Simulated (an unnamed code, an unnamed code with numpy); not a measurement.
# AlAs: band edges, effective masses and transport, part 2 of 2

Aim: where do the bands of AlAs have their extrema, how heavy are electrons and holes, and what Seebeck coefficient follows?

unnamed code; DFT PBE, scalar-relativistic, plane waves, PAW.

So far, gap on the ground-state mesh (eV): 1.44 in steps 2, 3 and 5.

**6. Boltzmann transport at constant relaxation time**

The bands are interpolated by star functions and summed on a fine mesh. With rigid bands and one relaxation time τ, the Seebeck coefficient is free of τ and the conductivities scale with it.

This step: DFT PBE, scalar-relativistic, plane waves, PAW (unnamed code with numpy post-processing).

Numbers from this step:

| Quantity | Value |
| --- | --- |
| hole density-of-states mass at 300 K | 1.81 m_e, all valleys |
| electron density-of-states mass at 300 K | 0.766 m_e, all valleys; rough where light |
| gap used | 1.445 eV |

Rigid bands, constant relaxation time; rows that the mesh does not resolve are left out; x, y and z agree. Transport, by row, the first 40 of 48 rows:

```tsv
T (K)	doping (cm^-3, + holes)	mu - E_VBM (eV)	S x (uV/K)	sigma/tau x (1/(Ω m s))	kappa_e/tau x (W/(m K s))	S² sigma/tau x (W/(m K² s))	R_H, B along z (cm³/C)	Lorenz number (1e-8 V²/K²)	conductivity mass (m_e)	minority/majority carriers	mean S with tau ~ 1/DOS (uV/K)
300	-1.00e21	1.843	-29.5	6.46e19	4.72e14	5.61e10	-0.00442	2.43	0.436	6.60e-33	-12.4
300	-3.00e20	1.64	-53.9	2.21e19	1.55e14	6.42e10	-0.0178	2.33	0.382	5.70e-29	-27.9
300	-1.00e20	1.538	-99.9	8.03e18	5.15e13	8.02e10	-0.0555	2.14	0.351	8.80e-27	-64.3
300	-3.00e19	1.475	-178.6	2.50e18	1.46e13	7.97e10	-0.187	1.95	0.338	3.40e-25	-136.5
300	-1.00e19	1.437	-264.8	8.41e17	4.73e12	5.90e10	-0.563	1.87	0.335	4.50e-24	-219
300	-3.00e18	1.402	-365.4	2.53e17	1.40e12	3.38e10	-1.88	1.84	0.334	5.80e-23	-317.6
300	-1.00e18	1.372	-459.1	8.44e16	4.65e11	1.78e10	-5.64	1.83	0.334	5.40e-22	-410.8
300	-1.00e17	1.312	-657.1	8.45e15	4.64e10	3.65e9	-56.4	1.83	0.334	5.50e-20	-608.5
300	1.00e17	0.1659	794.2	5.69e15	2.96e10	3.59e9	64.4	1.74	0.495	5.50e-20	733.3
300	1.00e18	0.1062	595.8	5.70e16	2.96e11	2.02e10	6.43	1.73	0.495	5.50e-22	535.2
300	3.00e18	0.0776	501.3	1.71e17	8.90e11	4.30e10	2.14	1.73	0.494	6.00e-23	441.2
300	1.00e19	0.0456	398.1	5.72e17	2.97e12	9.07e10	0.638	1.73	0.492	5.20e-24	340
300	3.00e19	0.0147	304.7	1.73e18	8.94e12	1.61e11	0.209	1.72	0.488	5.30e-25	252.2
300	1.00e20	-0.0243	204.3	5.87e18	3.04e13	2.45e11	0.0601	1.73	0.48	3.50e-26	167.7
300	3.00e20	-0.0742	117.4	1.76e19	9.96e13	2.43e11	0.0187	1.88	0.48	1.70e-27	97.2
300	1.00e21	-0.1795	52.2	5.33e19	3.72e14	1.45e11	0.0051	2.32	0.528	8.70e-30	30.2
600	-1.00e21	1.835	-59.3	6.45e19	9.31e14	2.27e11	-0.00436	2.41	0.437	7.40e-17	-26.5
600	-3.00e20	1.627	-103.8	2.16e19	2.85e14	2.33e11	-0.0174	2.2	0.391	1.40e-14	-60.8
600	-1.00e20	1.513	-171.2	7.67e18	9.26e13	2.25e11	-0.0544	2.01	0.367	3.70e-13	-122.3
600	-3.00e19	1.429	-263.5	2.36e18	2.70e13	1.64e11	-0.184	1.91	0.358	6.40e-12	-211.6
600	-1.00e19	1.365	-354.7	7.94e17	8.92e12	1.00e11	-0.553	1.87	0.355	6.60e-11	-301.7
600	-3.00e18	1.3	-457.2	2.39e17	2.67e12	5.00e10	-1.85	1.86	0.354	7.70e-10	-403.7
600	-1.00e18	1.243	-551.5	7.97e16	8.87e11	2.43e10	-5.54	1.85	0.353	7.00e-9	-497.9
600	-1.00e17	1.123	-749.8	7.98e15	8.87e10	4.48e9	-55.4	1.85	0.353	7.00e-7	-696.1
600	1.00e17	0.3911	868.6	5.66e15	5.63e10	4.27e9	56.8	1.66	0.498	7.10e-7	828.2
600	1.00e18	0.272	670.2	5.66e16	5.62e11	2.54e10	5.68	1.66	0.498	7.00e-9	629.9
600	3.00e18	0.215	575.5	1.70e17	1.69e12	5.62e10	1.89	1.66	0.498	7.80e-10	535.4
600	1.00e19	0.1521	471.9	5.66e17	5.64e12	1.26e11	0.567	1.66	0.498	6.90e-11	432.1
600	3.00e19	0.0936	377.6	1.70e18	1.70e13	2.42e11	0.188	1.67	0.498	7.50e-12	338.7
600	1.00e20	0.0255	275.1	5.64e18	5.78e13	4.27e11	0.0557	1.71	0.5	6.00e-13	238.8
600	3.00e20	-0.0482	184.9	1.67e19	1.82e14	5.70e11	0.018	1.82	0.507	4.80e-14	151.8
600	1.00e21	-0.1679	101.9	5.23e19	6.63e14	5.42e11	0.00506	2.11	0.539	1.40e-15	69.7
900	-1.00e21	1.822	-89.4	6.43e19	1.40e15	5.13e11	-0.00428	2.42	0.438	2.30e-11	-42.3
900	-3.00e20	1.603	-147.1	2.10e19	4.13e14	4.56e11	-0.0168	2.18	0.402	1.30e-9	-92.9
900	-1.00e20	1.473	-223.5	7.34e18	1.35e14	3.67e11	-0.0527	2.04	0.384	2.10e-8	-166
900	-3.00e19	1.362	-320.1	2.25e18	3.98e13	2.30e11	-0.178	1.97	0.376	2.90e-7	-261.1
900	-1.00e19	1.271	-412.6	7.53e17	1.32e13	1.28e11	-0.536	1.95	0.374	2.80e-6	-353.2
900	-3.00e18	1.176	-515.5	2.26e17	3.97e12	6.02e10	-1.79	1.95	0.373	3.20e-5	-456
900	-1.00e18	1.091	-609.6	7.55e16	1.38e12	2.81e10	-5.37	2.02	0.373	2.90e-4	-550.3
900	-1.00e17	0.9138	-767.2	7.92e15	6.88e11	4.66e9	-49.6	9.66	0.366	0.027	-736.4
```

Mean of the diagonal. Table of Seebeck coefficient by p-type doping:

```tsv
p-type doping (cm^-3)	300 K (μV/K)	600 K (μV/K)	900 K (μV/K)
1.0e17	794	869	840
1.0e18	596	670	718
3.0e18	501	576	624
1.0e19	398	472	520
3.0e19	305	378	426
1.0e20	204	275	323
3.0e20	117	185	232
1.0e21	52.2	102	142
```

Density of states against energy, zero at the valence-band maximum; read off at these points:

energy (eV), density of states (states/eV/cell) and a bar:
```
    -1.50       1.69 ##############################
    -1.40       1.58 ############################
    -1.30       1.49 ##########################
    -1.20       1.60 ############################
    -1.16       1.61 ############################
    -1.10       1.54 ###########################
    -1.00       1.48 ##########################
    -0.90       1.52 ###########################
    -0.80       1.42 #########################
    -0.70       1.01 ##################
    -0.60       0.83 ###############
    -0.50       0.68 ############
    -0.40       0.61 ###########
    -0.30       0.50 #########
    -0.20       0.39 #######
    -0.10       0.28 #####
     0.00       0.02 
     0.10       0.00 
     0.20       0.00 
     0.30       0.00 
     0.40       0.00 
     0.50       0.00 
     0.60       0.00 
     0.70       0.00 
     0.80       0.00 
     0.90       0.00 
     1.00       0.00 
     1.10       0.00 
     1.20       0.00 
     1.30       0.00 
     1.40       0.00 
     1.50       0.05 #
     1.60       0.08 #
     1.70       0.12 ##
     1.80       0.14 ##
     1.90       0.23 ####
     2.00       0.26 #####
     2.10       0.36 ######
     2.20       0.43 ########
     2.30       0.47 ########
     2.40       0.69 ############
     2.50       0.76 #############
     2.60       1.01 ##################
     2.70       1.07 ###################
     2.80       1.26 ######################
     2.90       1.35 ########################
     2.92       1.59 ############################
```

Settings: bands on 16×16×16 points, 940 star functions (5 a point), sums on 99×99×99; no shift of the gap.

The thermal density-of-states mass of electrons, 0.77 mₑ, agrees with 0.76 mₑ from the curvature and the valley count.

**7. Summary of results**

| Property | Result |
| --- | --- |
| gap | 1.445 eV, indirect |
| valence-band maximum | Γ |
| conduction-band minimum | X |
| electron masses (mₑ) | 0.238, 0.238, 0.849 |
| electron valleys | 3 |
| hole masses along [100], from the top branch down (mₑ) | 0.481, 0.481, 0.12 |
| hole masses along [111], from the top branch down (mₑ) | 1.22, 1.22, 0.092 |
| Seebeck coefficient at 300 K, n-type 1e19 cm⁻³ (x, y, z) | -265, -265, -265 µV/K |
| Seebeck coefficient at 300 K, p-type 1e19 cm⁻³ (x, y, z) | 398, 398, 398 µV/K |

In words: AlAs has an indirect gap of 1.44 eV at this level, from Γ to X, with conductivity masses of 0.31 mₑ (from the curvature) for electrons and 0.49 mₑ (thermal average) for holes. The conduction valley is strongly anisotropic: its heaviest mass is 3.6 times its lightest. The valence top is 3-fold degenerate, so holes have several branches whose masses depend on direction. Spin–orbit coupling, left out here, would split a branch off, which lowers the hole density of states and the p-type Seebeck coefficient. At 1e20 cm⁻³ and 300 K the power factor over τ is larger for holes, by a factor of 3.1; equal relaxation times are assumed, which favours heavy bands. Between 1e17 and 1e18 cm⁻³ the Seebeck coefficient of holes falls by 198 µV/K, the (k/e) ln 10 = 198 µV/K a decade of a non-degenerate gas. Semilocal functionals usually give gaps that are too small, and light masses that are too light along with them. Spin–orbit coupling is left out, which can shift and split bands of the heavier elements. The cell is held at the given size, where this functional leaves a pressure of 2.6 GPa; gaps, masses and elastic constants belong to that cell.

Measured cost of this study's runs, whether or not they are used above (unnamed code, PBE, AlAs, 2 atoms, cutoff 420 eV), all on 8 threads of Arm Neoverse V2, shared host:

| run | k-mesh | dense mesh | wall time |
| --- | --- | --- | --- |
| SCF | 6×6×6 | – | 0.29 s |
| SCF | 8×8×8 | – | 0.44 s |
| SCF, dense-mesh levels and bands, from a saved state | 8×8×8 | 16×16×16 | 1.2 s |
| SCF and states at listed k-points, from a saved state | 8×8×8 | – | 1.4 s |

Each time is that of one step. Some steps read the files of earlier runs, which need not all be listed here.

[Launcher and loader lines and one remark on files are left out of these logs.]

[Logs are printed without paths, hosts, clocks, repeated set-up lines and the standing remarks that a program may print on its own settings, such as how far it seeks lower states.]

[Hosts, paths, dates, database ids (printed as entryN), source tags and the programs' standing remarks are cut or masked in the printed files.]
